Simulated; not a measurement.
**Formation energy and levels of the vacancy V_Br (site 1) in BaBr2 (Pnma)**

Charge states of V_Br (site 1) in BaBr2 (Pnma), set against the band edges. Model: a cell of 72 host atoms with 1 Br taken out.

Program: an electronic-structure code. Level of theory: place-levels on PBEsol runs: charge-transition levels and formation energies with image-charge correction and potential alignment at the atomic sites; PAW set soft_1. Results are calculated unless marked as measured.

### 1. Set-up

The cell holds 71 atoms: 24 Ba and 47 Br. Its edges and angles: a = 16.302 Å, b = 14.718 Å, c = 9.828 Å, α = 90.0°, β = 90.0°, γ = 90.0°. It derives from BaBr2 (space group Pnma). Nearest the centre at fractional (0.571, 0.417, 0.570): Ba49 at 3.18 Å, Ba40 at 3.20 Å, Ba52 at 3.20 Å, Ba15 at 3.26 Å, Br11 at 3.65 Å, Br23 at 3.65 Å, Br56 at 3.76 Å, Br44 at 3.76 Å.

Structure file:

```xyz
71
Lattice="16.3018 0.0000 0.0000 0.0000 14.7176 0.0000 0.0000 0.0000 9.8277" Properties=species:S:1:pos:R:3 pbc="T T T"
Ba    2.0172    1.2265    8.6719
Ba    6.1337    3.6794    1.1558
Ba    6.0927    1.2265    6.0697
Ba    2.0582    3.6794    3.7580
Br    0.2272    1.2265    1.6626
Br    7.9237    3.6794    8.1651
Br    4.3027    1.2265    3.2512
Br    3.8482    3.6794    6.5765
Br    2.9101    3.6794    0.6902
Br    5.2408    1.2265    9.1375
Br    6.9855    3.6794    4.2237
Br    1.1654    1.2265    5.6041
Ba    2.0172    6.1323    8.6719
Ba    6.1337    8.5853    1.1558
Ba    6.0927    6.1323    6.0697
Ba    2.0582    8.5853    3.7580
Br    0.2272    6.1323    1.6626
Br    7.9237    8.5853    8.1651
Br    4.3027    6.1323    3.2512
Br    3.8482    8.5853    6.5765
Br    2.9101    8.5853    0.6902
Br    5.2408    6.1323    9.1375
Br    6.9855    8.5853    4.2237
Br    1.1654    6.1323    5.6041
Ba    2.0172   11.0382    8.6719
Ba    6.1337   13.4911    1.1558
Ba    6.0927   11.0382    6.0697
Ba    2.0582   13.4911    3.7580
Br    0.2272   11.0382    1.6626
Br    7.9237   13.4911    8.1651
Br    4.3027   11.0382    3.2512
Br    3.8482   13.4911    6.5765
Br    2.9101   13.4911    0.6902
Br    5.2408   11.0382    9.1375
Br    6.9855   13.4911    4.2237
Br    1.1654   11.0382    5.6041
Ba   10.1681    1.2265    8.6719
Ba   14.2845    3.6794    1.1558
Ba   14.2435    1.2265    6.0697
Ba   10.2091    3.6794    3.7580
Br    8.3781    1.2265    1.6626
Br   16.0745    3.6794    8.1651
Br   12.4535    1.2265    3.2512
Br   11.9991    3.6794    6.5765
Br   11.0609    3.6794    0.6902
Br   13.3917    1.2265    9.1375
Br   15.1364    3.6794    4.2237
Br    9.3163    1.2265    5.6041
Ba   10.1681    6.1323    8.6719
Ba   14.2845    8.5853    1.1558
Ba   14.2435    6.1323    6.0697
Ba   10.2091    8.5853    3.7580
Br    8.3781    6.1323    1.6626
Br   16.0745    8.5853    8.1651
Br   12.4535    6.1323    3.2512
Br   11.9991    8.5853    6.5765
Br   11.0609    8.5853    0.6902
Br   13.3917    6.1323    9.1375
Br   15.1364    8.5853    4.2237
Ba   10.1681   11.0382    8.6719
Ba   14.2845   13.4911    1.1558
Ba   14.2435   11.0382    6.0697
Ba   10.2091   13.4911    3.7580
Br    8.3781   11.0382    1.6626
Br   16.0745   13.4911    8.1651
Br   12.4535   11.0382    3.2512
Br   11.9991   13.4911    6.5765
Br   11.0609   13.4911    0.6902
Br   13.3917   11.0382    9.1375
Br   15.1364   13.4911    4.2237
Br    9.3163   11.0382    5.6041
```

Known beforehand: the electronic dielectric constant, (3.83, 3.85, 3.88), and the static one, (11.30, 10.17, 11.19), from a response run on this crystal (DFPT, PBEsol) at that run's own cell.

The cell's shortest repeat is 9.8 Å.

### 2. What was run first

Levels follow from differences of total energies between charge states, each relaxed by itself.

Random displacements of about 0.05 Å break the site symmetry at the start, so that the relaxation can reach a distorted minimum if there is one. Forces are taken at one point at (¼, ¼, ¼). The cell holds 1 electron more than the neutral one, with a uniform background that keeps it neutral on the whole.

The sampling was tested on the host first: at the k-points planned (1x1x1 shifted 0.25 0.25 0.25) its energy lies 0.000 eV an atom from the dense-mesh value, under the bound of 0.02 eV set for this test; that bounds the host's error, not the defect's.

One of the inputs; charge, spin and start change from state to state.

qm1.relax/input.yaml

```yaml
crystal:
  lattice:
    - [8.1508802, 0.0, 0.0]
    - [0.0, 4.90586537, 0.0]
    - [0.0, 0.0, 9.8277446]
  atoms:
    - { symbol: Ba, position: [0.24748418, 0.25, 0.88239027] }
    - { symbol: Ba, position: [0.75251582, 0.75, 0.11760973] }
    - { symbol: Ba, position: [0.74748418, 0.25, 0.61760973] }
    - { symbol: Ba, position: [0.25251582, 0.75, 0.38239027] }
    - { symbol: Br, position: [0.02787749, 0.25, 0.16917777] }
    - { symbol: Br, position: [0.97212251, 0.75, 0.83082223] }
    - { symbol: Br, position: [0.52787749, 0.25, 0.33082223] }
    - { symbol: Br, position: [0.47212251, 0.75, 0.66917777] }
    - { symbol: Br, position: [0.35702433, 0.75, 0.07022943] }
    - { symbol: Br, position: [0.64297567, 0.25, 0.92977057] }
    - { symbol: Br, position: [0.85702433, 0.75, 0.42977057] }
    - { symbol: Br, position: [0.14297567, 0.25, 0.57022943] }
  supercell: [2, 3, 1]
  defects: [{ vacancy: 59 }]
total_charge: -1
basis:
  ecutwfc: 420
  xc_grid: 2
hamiltonian:
  xc: pbesol
  pseudopotentials: { kind: paw, paw: { folder: soft_1 }, xc_functional: pbe }
kpoints:
  mp_grid: { grid: [1, 1, 1], shift: [0.25, 0.25, 0.25] }
scf:
  occupations: { method: fixed }
  max_iter: 60
output:
  forces: true
  charged_corrections: { epsilon: [3.83, 3.85, 3.88], static_epsilon: [11.3, 10.17, 11.19] }
relax:
  f_tol: 0.02
  max_steps: 80
  random_displacement: { amplitude: 0.05, seed: 1931 }
checkpoint:
  write: "../qm1.relax.run"
  compress: false
  write_wavefunctions: true
  write_every: 100000
```

Command:

```bash
$ dft run input.yaml --threads 8 --pin off --max-ram 15073MiB --backend cpu --events-out ev --progress --plain --runs-dir out
```

The relaxed structure is kept and the sampling changed to a 2×2×2 shifted mesh.

The run of this state that the levels use, under PBEsol:

qm1.point/input.yaml

```yaml
crystal:
  checkpoint: "../qm1.relax.run"
  host: checkpoint
total_charge: -1
basis:
  ecutwfc: 420
  xc_grid: 2
hamiltonian:
  xc: pbesol
  pseudopotentials: { kind: paw, paw: { folder: soft_1 }, xc_functional: pbe }
kpoints:
  mp_grid: { grid: [2, 2, 2], shift: [0.5, 0.5, 0.5] }
scf:
  occupations: { method: fermi_dirac, width: 0.01 }
  max_iter: 60
output:
  forces: true
  eigenvalues: true
  charged_corrections:
    epsilon: [3.83, 3.85, 3.88]
    static_epsilon: [11.3, 10.17, 11.19]
    defect_position: [0.571488, 0.416667, 0.570229]
  eigenstates: { localisation: true }
  populations: true
  band_densities: [{ bands: [v1, v1] }, { bands: [c1, c1] }]
  write_density: true
  write_potential: true
  volumetric_format: npy
checkpoint:
  read: "../qm1.relax.run"
  write: "../qm1.point.run"
  compress: false
  write_wavefunctions: false
  write_every: 100000
```

Relaxations under PBEsol at one point at (¼, ¼, ¼); times on 8 threads of Arm Neoverse N1, shared host:

```
charge  moment (μB)  occupations    outcome  steps  largest displacement against the far atoms (Å)     time
    −1            0        fixed  converged      6                                            0.25  4.5 min
     0            1        fixed  converged      4                                            0.16    6 min
    +1            0        fixed  converged      5                                            0.31  3.9 min
    −1            2        fixed  converged      4                                            0.18  6.2 min
```

Single points under PBEsol at a 2×2×2 shifted mesh; times on 8 threads of Arm Neoverse N1, shared host:

```
charge  moment (μB)  occupations    outcome     time
    −1            0  fermi-dirac  converged  5.2 min
     0            1  fermi-dirac  converged  9.4 min
    +1            0  fermi-dirac  converged  4.7 min
    −1            2  fermi-dirac  converged   10 min
```

Distances (Å) from the ideal centre to the nearest atoms after relaxation with PBEsol:

```
charge  moment (μB)       1.       2.       3.       4.       5.       6.
    −1            0  Ba 2.95  Ba 2.96  Ba 2.96  Ba 3.11  Br 3.65  Br 3.65
    −1            2  Ba 3.02  Ba 3.09  Ba 3.11  Ba 3.21  Br 3.56  Br 3.57
     0            1  Ba 3.05  Ba 3.09  Ba 3.09  Ba 3.21  Br 3.56  Br 3.57
    +1            0  Ba 3.23  Ba 3.35  Ba 3.35  Br 3.38  Br 3.38  Br 3.47
```

### 3. Placing the levels, PBEsol

A charged cell interacts with its images and the background, and its potential has another zero than the host's. place-levels removes the first by a point-charge model, screened by the static dielectric constant since the ions have relaxed around the charge, and the second by comparing potentials at atoms far from the defect.

The host is a run of the defect-free crystal in the same cutoffs, grids and k-points, so that basis and sampling errors cancel in part in the differences. Its band edges come from a run of the primitive cell that searches the zone for them. The host is run in a cell of 36 atoms on a matching mesh. Chemical potentials are energies per atom of Br (solid Br2 (Cmce)), run with the same functional and cutoff.

levels.point.yaml

```yaml
host:
  run: host.point.run
  levels_from: { run: edges.point.run }
states: [qm1.point.run, q0_M1.point.run, qp1.point.run, qm1_M2.point.run]
geometry_from:
  qm1.point.run: qm1.relax.run
  q0_M1.point.run: q0_M1.relax.run
  qp1.point.run: qp1.relax.run
  qm1_M2.point.run: qm1_M2.relax.run
  host.point.run: host.relax.run
chemical_potentials:
  Br:
    energy: -2736.484622
    dataset: "<sha256 of the dataset>"
epsilon: [3.83, 3.85, 3.88]
static_epsilon: [11.3, 10.17, 11.19]
vertical:
  - { from: qm1.point.run, to: qm1.point_neutral.run }
  - { from: qp1.point.run, to: qp1.point_neutral.run }
  - { from: qm1_M2.point.run, to: qm1_M2.point_neutral.run }
```

Command:

```bash
$ dft place-levels levels.point.yaml -- --threads 8 --pin off --max-ram 15073MiB
```

Numbers of over 12 decimals in the logs are rounded to 6 here.

The log of the run:

```text
[... repeated set-up lines and file paths are left out, and long positions are rounded to six places ...]
(+1/0) 3.654 eV above the valence edge, 0.462 eV under the conduction edge
(0/-1) 4.245 eV above the valence edge (+4.283 eV without the band-filling correction), in the conduction band
formation energy of charge +1: +0.038 eV with the Fermi level at the valence edge
formation energy of charge 0: +3.692 eV with the Fermi level at the valence edge
formation energy of charge -1: +7.938 eV with the Fermi level at the valence edge
vertical -1 to 0: no energy, since no alignment is typed
  the change from vertical[0].from (qm1.point.run) to vertical[0].to (qm1.point_neutral.run): by its potential at epsilon [3.83, 3.85, 3.88] it stands at 0.560 0.417 0.559, with an rms radius of about 3.5 Å (2.2 2.1 1.7 Å across the planes of the cell's [...]
vertical +1 to 0: no energy, since no alignment is typed
  the change from vertical[1].from (qp1.point.run) to vertical[1].to (qp1.point_neutral.run): by its potential at epsilon [3.83, 3.85, 3.88] it stands at 0.548 0.417 0.558, with an rms radius of about 4.0 Å (2.6 2.4 1.8 Å across the planes of the cell's [...]
vertical -1 to 0: no energy, since no alignment is typed
  the change from vertical[2].from (qm1_M2.point.run) to vertical[2].to (qm1_M2.point_neutral.run): by its potential at epsilon [3.83, 3.85, 3.88] it stands at 0.015 0.382 0.453, with an rms radius of about 9.3 Å (5.4 6.3 4.2 Å across the planes of the cell's [...]
  edges by pbesol of host.levels_from (edges.point.run), its mesh sampled to repeats of 29.44 Å (the valence edge +0.041 eV and the conduction edge -0.260 eV from those of the host's own run), gap 4.116 eV; the host is sampled to repeats of 35.39 Å
  the defect's cells are sampled to repeats of 35.39 Å, like sampling
  charge +1: -269487.3957 eV with its correction of +0.004 eV, at epsilon [11.3, 10.17, 11.19], aligned at sites: -0.1256 eV, mean over 59 atomic sites at or beyond 4.91 Å from the defect at [0.5715, 0.4167, 0.5702], with +0.000000 for the charge's moments [...]
  charge 0: +0.000 eV for its dipole among its images, +0.000 omitted
  charge -1: -269470.6191 eV with its correction of +0.222 eV, at epsilon [11.3, 10.17, 11.19], aligned at sites: -0.0920 eV, mean over 59 atomic sites at or beyond 4.91 Å from the defect at [0.5715, 0.4167, 0.5702], with +0.000000 for the charge's moments [...]
  charge -1: states[3] (qm1_M2.point.run) stands 0.177 eV higher, with a moment of 2.00 μB against 0.00
  of states[2] (qp1.point.run): it parts from the run at its places by a charge that spreads by about 1.8 Å along one vector (1.7 Å or more is wide), by its potential at epsilon [3.83, 3.85, 3.88], taken for that of held ions (one typed too small widens it), [...]
  of states[1] (q0_M1.point.run): stability_check_not_made
  of states[0] (qm1.point.run): it parts from the run at its places by a charge that spreads by about 1.7 Å along one vector (1.7 Å or more is wide), by its potential at epsilon [3.83, 3.85, 3.88], taken for that of held ions (one typed too small widens it), [...]
  of states[3] (qm1_M2.point.run): it parts from the run at its places by a charge that spreads by about 6.3 Å along one vector (2.5 Å or more is wide), by its potential at epsilon [3.83, 3.85, 3.88], taken for that of held ions (one typed too small widens [...]
  of vertical[0].from (qm1.point.run): its displacements don't fall off away from the defect: farther atoms stand 0.032 Å off the host's places. [...]
  of vertical[0].to (qm1.point_neutral.run): its displacements don't fall off away from the defect: farther atoms stand 0.032 Å off the host's places. [...]
  of vertical[1].from (qp1.point.run): its displacements don't fall off away from the defect: farther atoms stand 0.056 Å off the host's places. [...]
  of vertical[1].to (qp1.point_neutral.run): its displacements don't fall off away from the defect: farther atoms stand 0.056 Å off the host's places. [...]
  of vertical[2].from (qm1_M2.point.run): its displacements don't fall off away from the defect: farther atoms stand 0.028 Å off the host's places. [...]
  of vertical[2].to (qm1_M2.point_neutral.run): its displacements don't fall off away from the defect: farther atoms stand 0.028 Å off the host's places. [...]
```

Wall time 1 s (8 threads of Arm Neoverse N1, shared host).

Under PBEsol the gap is 4.12 eV, (+1/0) 3.65, (0/−1) 4.25 (outside the gap) (with band filling) eV.

(Continued in part 2 of 2.)

[Logs are printed without paths, hosts, clocks, repeated set-up lines and the standing remarks that a program may print on its own settings, such as how far it seeks lower states.]

[Hosts, paths, dates, database ids (printed as entryN), source tags and the programs' standing remarks are cut or masked in the printed files.]

[Where a table of states has a column of steps, it counts the stored structures, which are thinned; the runs took as many ionic steps or more.]

[A defect's name tells the site on which it was built; relaxed atoms can leave that site.]

[For some hosts the program warned that the k-mesh of the response run may be too coarse for force constants and the static dielectric constant; such warnings are not shown here.]
